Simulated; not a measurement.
## Debugging a many-body input for MgF2 (Sellaite)

What is wrong with this input for MgF2 (Sellaite)?

Program: an electronic-structure code. Level of theory: G0W0 on PBE, plane waves, PAW. Results are calculated unless marked as measured.

## Step 1: Set-up

Symmetry: P4_2/mnm, No. 136, tetragonal system. Conventional cell: a = 4.625 Å, b = 4.625 Å, c = 3.052 Å, α = 90.00°, β = 90.00°, γ = 90.00°. Nearest to Mg lie 6 F at 1.98 to 2.00 Å. F has 3 Mg at 1.98 to 2.00 Å nearest. Farther neighbours and most contacts between anions are not listed.

The cell and positions come from the Crystallography Open Database and are kept as given unless a step says otherwise. The default PAW set here is soft_2. Its files were made with PBE.

## Step 2: First try

input.yaml

```yaml
crystal:
  lattice:
    - [4.625, 0.0, 0.0]
    - [0.0, 4.625, 0.0]
    - [0.0, 0.0, 3.052]
  atoms:
    - { symbol: Mg, position: [0.0, 0.0, 0.0] }
    - { symbol: Mg, position: [0.5, 0.5, 0.5] }
    - { symbol: F, position: [0.303, 0.303, 0.0] }
    - { symbol: F, position: [0.197, 0.803, 0.5] }
    - { symbol: F, position: [0.697, 0.697, 0.0] }
    - { symbol: F, position: [0.803, 0.197, 0.5] }
kpoints:
  mp_grid: { grid: [4, 4, 4] }
hamiltonian:
  xc: pbe
scf:
  occupations: { method: fixed }
gw:
  n_empty_bands: 4
  ecut_chi: 40
  qp_bands: [v2, c2]
  qp_kpoints: band_edges
  screening: { model: contour_deformation }
```

Launch:

```
$ dft run input.yaml --threads 8 --pin off --max-ram 55296MiB --backend cuda --events-out ev --progress --plain --runs-dir out --devices 1 --max-vram 24GiB  # rebuilt from the run's record
```

Numbers of over 12 decimals in the logs are rounded to 6 here.

Output:

```text
GPUs: using 1 of 1 available (devices: 1).
Engine: dft, x86_64-unknown-linux-gnu
Pseudopotentials: kind: paw
Pseudopotential: Mg, paw, valence charge 10, recommended cutoff 420 eV (normal), Mg.paw
Pseudopotential: F, paw, valence charge 7, recommended cutoff 420 eV (normal), F.paw
Functional definition: PBE
  parameter kappa = 0.804
  parameter beta = 0.066725
  exchange = pbe_x(kappa = kappa, mu = beta*pi^2/3)
  correlation = pbe_c(beta = beta)
device memory: the entry about to start is reckoned to put 0.8 GiB on a device that reports 78.6 GiB free (of which the cap on the GPU budget leaves the run 24.0 GiB)
GPU FFT provider: cuFFT
GPU libraries: cuBLAS 13.8.2, cuFFT 12.4.0, cuSOLVER 12.3.4
Crystal: 6 atoms, lattice volume = 65.284 Å³
Basis set: ecut = 420 eV, 1259 PW (Γ)
Bands: 30, of which v1, the nominal top of the filled ones, is band 24 counted from 1 (23 counted from 0)
Symmetry: 16 space group operations
Space group: P42/mnm (ITA 136), of the structure as read, at distance tolerance 4.0e-5 Å
k-points: 18 of 64
Non-local potential: Mg, projectors of the file, l = 0: 3, l = 1: 2, l = 2: 1
Non-local potential: F, projectors of the file, l = 0: 2, l = 1: 2, l = 2: 1
PAW form: soft (Blöchl's): semilocal exchange-correlation on the pseudo side does not see the compensation charge
PAW one-centre angular grid: Mg, 110 points (default); XC on 64 Gauss nodes
PAW one-centre angular grid: F, 110 points (default); XC on 64 Gauss nodes
Initial density: superposition of atomic densities (neutral atoms: chi_scale 0, normalization atom), corrected by the library's trained network
Initial wavefunctions: pseudopotential atomic-orbital guess
GPU buffer pool allocated for 24576 grid points (all kernels)
GPU transforms: local potential and band sums: pruned to the plane-wave sphere, on 32×32×24
Functional: x = pbe(κ = 0.804, μ = 0.219515), c = pbe(β = 0.066725)
SCF iter   1: F=—  HF=-7091.069299 eV  |F-HF|=—  |Δ(HF+E_count)|=         —  Δρ=6.96e-4  dr2=1.91e-4  ethr=1.77e-3  ⟨swp⟩=4.0  Hψ=2098  notcnv=0  defer=62
preconditioner: auto → Resta (q_TF=auto, 2.592 Å⁻¹)  ε∞=2.7  [insulator: Δε(μ)=7.128 eV  Ē_g=19.744 eV  n_scr=18 (ndim 8)  ℏωp=26.0 eV  f_vac=0.092  ε∞_Penn≈2.7]
SCF iter   2: F=—  HF=-7091.069265 eV  |F-HF|=—  |Δ(HF+E_count)|=   3.36e-5  Δρ=3.91e-4  dr2=7.61e-5  ethr=3.97e-7  ⟨swp⟩=2.1  Hψ=1155  notcnv=0  defer=70
SCF iter   3: F=—  HF=-7091.069437 eV  |F-HF|=—  |Δ(HF+E_count)|=   1.72e-4  Δρ=1.60e-4  dr2=1.36e-5  ethr=1.59e-7  ⟨swp⟩=2.0  Hψ=974  notcnv=0  defer=70
SCF iter   4: F=—  HF=-7091.069436 eV  |F-HF|=—  |Δ(HF+E_count)|=   1.80e-6  Δρ=4.80e-5  dr2=9.21e-7  ethr=2.83e-8  ⟨swp⟩=2.1  Hψ=886  notcnv=0  defer=70
SCF iter   5: F=—  HF=-7091.069436 eV  |F-HF|=—  |Δ(HF+E_count)|=   6.42e-7  Δρ=2.81e-5  dr2=2.92e-7  ethr=1.92e-9  ⟨swp⟩=2.0  Hψ=915  notcnv=0  defer=70
SCF iter   6: F=-7091.069436 eV  HF=-7091.069436 eV  |F-HF|=2.08e-9  |Δ(HF+E_count)|=   2.75e-7  Δρ=5.65e-6  dr2=8.94e-9  ethr=2.08e-10  ⟨swp⟩=7.9  Hψ=2020  notcnv=0
SCF 1 converged in 6 iterations: F = -7091.069436 eV  dr2 = 8.94e-9
[...]
device memory: the entry about to start is reckoned to put 0.8 GiB on a device that reports 78.5 GiB free (of which the cap on the GPU budget leaves the run 24.0 GiB)
NSCF: frozen V_eff on 18 k-points, pencils in batches of 32, up to order 120
[...]
concurrent solve slots: 6 of 8 are kept, ahead of what memory takes: no pass of the eigensolver takes more rounds on 6
device memory: the entry about to start is reckoned to put 2.0 GiB on a device that reports 78.6 GiB free (of which the cap on the GPU budget leaves the run 24.0 GiB)
NSCF: frozen V_eff on 18 k-points
G₀W₀ screening: q 1/18
[... further progress lines ...]
SCF converged after 6 iterations
Free energy (F): -7091.069436 eV
Harris-Foulkes:  -7091.069436 eV  (|F-HF|=2.08e-9)
Internal energy: -7091.069436 eV  (E = F + TS)
[...]
E_closure    = 0.000000  (closes the sum)
  Σ components = -7091.069436   (vs F -7091.069436, Δ=0.00e0)
--- Band table (eV; the first three rows and the last of 18) ---
  k-point 0: bands = [... 20 lower, 1.7171, 2.1203, 2.1203, 2.4397, 9.5743, 14.7312, 14.7312, 16.2112, ... 2 higher]
  k-point 1: bands = [... 20 lower, 0.8414, 1.9215, 1.9215, 2.1366, 11.2089, 15.9636, 15.9636, 16.5138, ... 2 higher]
  k-point 2: bands = [... 20 lower, 1.2923, 1.2923, 1.5896, 1.5896, 14.3105, 14.3105, 17.4314, 17.4314, ... 2 higher]
  k-point 17: bands = [... 20 lower, 1.8324, 1.8324, 1.9619, 1.9619, 15.7852, 15.7852, 15.7922, 15.7922, ... 2 higher]
--- G₀W₀: contour deformation, 5 samples at zero and on the imaginary axis and 2 off it, 64 q-points, 4 empty bands' worth ---
  eigenvalues of the whole cell's RPA ε∞ on this k-mesh (on a slab, of 1 + 4πα/V) = 1.4151, 1.4151, 1.5203; static W/v taken at q = 0 is 0.681650
  gw.qp_kpoints: band_edges: 11 of 18 stored k-points solved, in 1 pass; an edge of the gap read off the rows below is read off those points alone
    valence top: of the k-points left out ik 12 came nearest to being solved in a further pass, in band 23 (counted from 1, as in the quasiparticle table): it holds the edge there only if its correction is more favourable than any solved in that band by at least 0.442 eV; those differ by 0.107 eV
    conduction bottom: of the k-points left out ik 12 came nearest to being solved in a further pass, in band 25 (counted from 1, as in the quasiparticle table): it holds the edge there only if its correction is more favourable than any solved in that band by at least 2.903 eV; those differ by 1.379 eV
  `?` marks the rows in doubt; gw_qp.tsv's column doubts and the gw_qp event give each row's grounds
    ik  band        ε_KS         Σx   Σc(E_QP)       V_xc       Z   E_QP_lin       E_QP  E_QP is
     0    23      2.1203   -32.2740     3.6784   -24.3674  0.8570    -2.3395    -2.1078  root ?
     0    24      2.4397   -32.4748     3.7533   -24.4210  0.8551    -2.1065    -1.8607  root ?
     0    25      9.5743    -7.4827    -1.4320   -12.1033  0.9253    12.8211    12.7629  root
     0    26     14.7312    -5.6978    -1.3946   -10.8391  0.9281    18.5809    18.4780  root ?
     1    23      1.9215   -31.9690     3.7344   -23.9741  0.8548    -2.5835    -2.3391  root ?
     1    24      2.1366   -31.9509     3.7908   -23.8390  0.8533    -2.4421    -2.1845  root ?
     1    25     11.2089    -8.8139    -1.4311   -13.5799  0.9198    14.6144    14.5437  root
     1    26     15.9636    -6.5281    -1.3886   -11.8825  0.9262    20.0613    19.9295  root ?
     2    23      1.5896   -31.3355     3.8606   -23.1396  0.8496    -3.0212    -2.7457  root ?
     2    24      1.5896   -31.3355     3.8606   -23.1396  0.8496    -3.0212    -2.7457  root ?
     2    25     14.3105    -8.8818    -1.5387   -14.1809  0.9149    18.1889    18.0709  root ?
     2    26     14.3105    -8.8818    -1.5387   -14.1809  0.9149    18.1889    18.0709  root ?
     3    23      2.0780   -32.1740     3.7024   -24.2275  0.8561    -2.4031    -2.1661  root ?
     3    24      2.2939   -32.2208     3.7620   -24.1569  0.8544    -2.2576    -2.0080  root ?
     3    25     10.3159    -8.2670    -1.4123   -12.9171  0.9225    13.6166    13.5536  root
     3    26     13.7436    -7.6676    -1.4571   -12.8073  0.9211    17.5302    17.4262  root ?
     4    23      1.8891   -31.8499     3.7614   -23.8090  0.8537    -2.6414    -2.3904  root ?
[...]
4    25     11.7471    -8.9129    -1.4435   -13.7706  0.9189    15.2391    15.1613  root
[...]
6    25     11.9784    -8.7481    -1.4430   -13.6418  0.9190    15.5110    15.4291  root
     6    26     11.9784    -8.7481    -1.4430   -13.6418  0.9190    15.5110    15.4291  root
[...]
7    25     13.1438    -8.9517    -1.4746   -14.0520  0.9174    16.8688    16.7695  root
     7    26     13.1438    -8.9517    -1.4746   -14.0520  0.9174    16.8688    16.7695  root
[...]
9    25     10.9603    -8.6778    -1.4169   -13.4082  0.9206    14.3432    14.2737  root
[...]
10    25     12.2296    -8.8946    -1.4547   -13.8411  0.9185    15.8060    15.7213  root
[...]
13    26     13.5258    -8.7910    -1.4755   -13.9617  0.9179    17.3272    17.2209  root ?
    17    23      1.9619   -31.9700     3.7426   -23.9432  0.8544    -2.5706    -2.3222  root ?
    17    24      1.9619   -31.9700     3.7426   -23.9432  0.8544    -2.5706    -2.3222  root ?
    17    25     15.7852    -7.2283    -1.2642   -13.0602  0.9386    20.5103    20.3529  root ?
    17    26     15.7852    -7.2283    -1.2642   -13.0602  0.9386    20.5103    20.3529  root ?
[key lines of the parts left out:]
Fermi energy:    2.439706 eV
```

It took 2.2 s on 1 × NVIDIA H100 80GB HBM3 with 8 threads of AMD EPYC 7R13 (Zen 3), shared host; peak memory 1 GiB.

In the SCF lines HF is the Harris–Foulkes energy and dr2 the Hartree energy of the density residual, in eV; the loop may stop once dr2 is under the threshold and the program's other checks hold. Hψ counts applications of the Hamiltonian.

**Diagnosis.**

The run ended normally, though the input holds a fault or crude settings.

The fault: four empty bands in G0W0. The sums over empty states are cut off almost at the gap, so screening and correlation are far from complete.

It printed a gap of 14.62 eV, which is an artefact of the settings.

## Step 3: A better input

G0W0 replaces the xc potential by the self-energy, built once from these orbitals. Only a window of levels is corrected, while the sums run over the empty bands that the input names.

Changes to input.yaml since step 2:

```diff
@@ -13,3 +13,3 @@
 kpoints:
-  mp_grid: { grid: [4, 4, 4] }
+  mp_grid: { grid: [4, 4, 6] }
 hamiltonian:
@@ -19,4 +19,4 @@
 gw:
-  n_empty_bands: 4
-  ecut_chi: 40
+  n_empty_bands: 194
+  ecut_chi: 120
   qp_bands: [v2, c2]
```

Output:

```text
GPUs: using 1 of 1 available (devices: 1).
[...]
GPU FFT provider: cuFFT
GPU libraries: cuBLAS 13.8.2, cuFFT 12.4.0, cuSOLVER 12.3.4
Crystal: 6 atoms, lattice volume = 65.284 Å³
Basis set: ecut = 420 eV, 1259 PW (Γ)
Bands: 30, of which v1, the nominal top of the filled ones, is band 24 counted from 1 (23 counted from 0)
Symmetry: 16 space group operations
[...]
k-points: 24 of 96
[...]
GPU buffer pool allocated for 24576 grid points (all kernels)
[...]
SCF iter   1: F=—  HF=-7091.069828 eV  |F-HF|=—  |Δ(HF+E_count)|=         —  Δρ=6.77e-4  dr2=1.87e-4  ethr=1.77e-3  ⟨swp⟩=4.0  Hψ=2965  notcnv=0  defer=83
[...]
SCF iter   6: F=-7091.070335 eV  HF=-7091.070335 eV  |F-HF|=1.42e-9  |Δ(HF+E_count)|=   1.90e-7  Δρ=2.62e-6  dr2=2.54e-9  ethr=1.03e-10  ⟨swp⟩=6.0  Hψ=2846  notcnv=0
SCF 1 converged in 6 iterations: F = -7091.070335 eV  dr2 = 2.54e-9
[...]
0    23      2.1202   -32.2763     5.2990   -24.3674  0.8204    -0.5441    -0.4897  root
     0    24      2.4395   -32.4744     5.4245   -24.4210  0.8186    -0.2457    -0.1893  root
     0    25      9.5742    -7.4917    -3.1387   -12.1034  0.8946    11.0555    11.0472  root
     0    26     14.7310    -5.7051    -3.4860   -10.8392  0.8891    16.3927    16.3792  root
     1    23      2.0289   -32.1382     5.3124   -24.1901  0.8199    -0.6632    -0.6068  root
     1    24      2.3048   -32.2454     5.4207   -24.1658  0.8184    -0.4126    -0.3540  root
     1    25     10.3702    -8.3238    -3.0695   -12.9784  0.8899    11.9652    11.9553  root
     1    26     15.3341    -6.1629    -3.4952   -11.4038  0.8850    17.0958    17.0798  root
[...]
23    23      1.9617   -31.9679     5.3424   -23.9432  0.8192    -0.7803    -0.7205  root
    23    24      1.9617   -31.9679     5.3424   -23.9432  0.8192    -0.7803    -0.7205  root
    23    25     15.7851    -7.2288    -3.7781   -13.0602  0.8860    17.8604    17.8384  root
    23    26     15.7851    -7.2288    -3.7781   -13.0602  0.8860    17.8604    17.8384  root
[key lines of the parts left out:]
SCF converged after 6 iterations
Free energy (F): -7091.070335 eV
Fermi energy:    2.439549 eV
```

Run time: 6.6 s. Hardware: 1 × NVIDIA H100 80GB HBM3 with 8 threads; peak memory 1.4 GiB.

Numbers from this step:

```
bands summed                                 : 218
RPA ε∞ on this mesh (eigenvalues)            : 1.932, 1.932, 1.964
plane waves in the screening matrix          : 189
q-points in the mesh                         : 96
G0W0 gap on the mesh                         : 11.24 eV
k of the valence top                         : 0, 0, 0
k of the conduction bottom                   : 0, 0, 0
starting gap on the mesh                     : 7.135 eV
Z at the valence top                         : 0.8186
Z at the conduction bottom                   : 0.8946
least direct G0W0 gap on the computed points : 11.24 eV
```

The gap on the mesh goes from 7.13 eV to 11.24 eV, a correction of +4.10 eV. Between the two edge states, bare exchange in place of the xc potential would open the gap by 12.67 eV, and correlation takes back 8.56 eV.

## Step 4: Summary of results

| Item | Value |
| --- | --- |
| first try | converged after 2.2 s |
| better run | G0W0 gap on the mesh 11.24 eV (4×4×6 mesh, 194 empty bands, screening to 120 eV) |

The second run differs in: mesh, empty bands and screening cutoff (eV). Bands and cutoff are finite, so the gap is not at the basis limit. The miss can reach some tenths of an eV and take either sign; the mesh is an error of its own.

[Paths, hosts, dates, memory and timing lines, banners, echoed tables and standing remarks are left out of the program output.]

[Logs are printed without paths, hosts, clocks, repeated set-up lines and the standing remarks that a program may print on its own settings, such as how far it seeks lower states.]

[Runs of the session that timed out or met a known fault of the program may be left out.]

[Cells called generated may have been cut or substituted from an entry of the Crystallography Open Database or the Materials Project.]

[Hosts, paths, dates, database ids (printed as entryN), source tags and the programs' standing remarks are cut or masked in the printed files.]
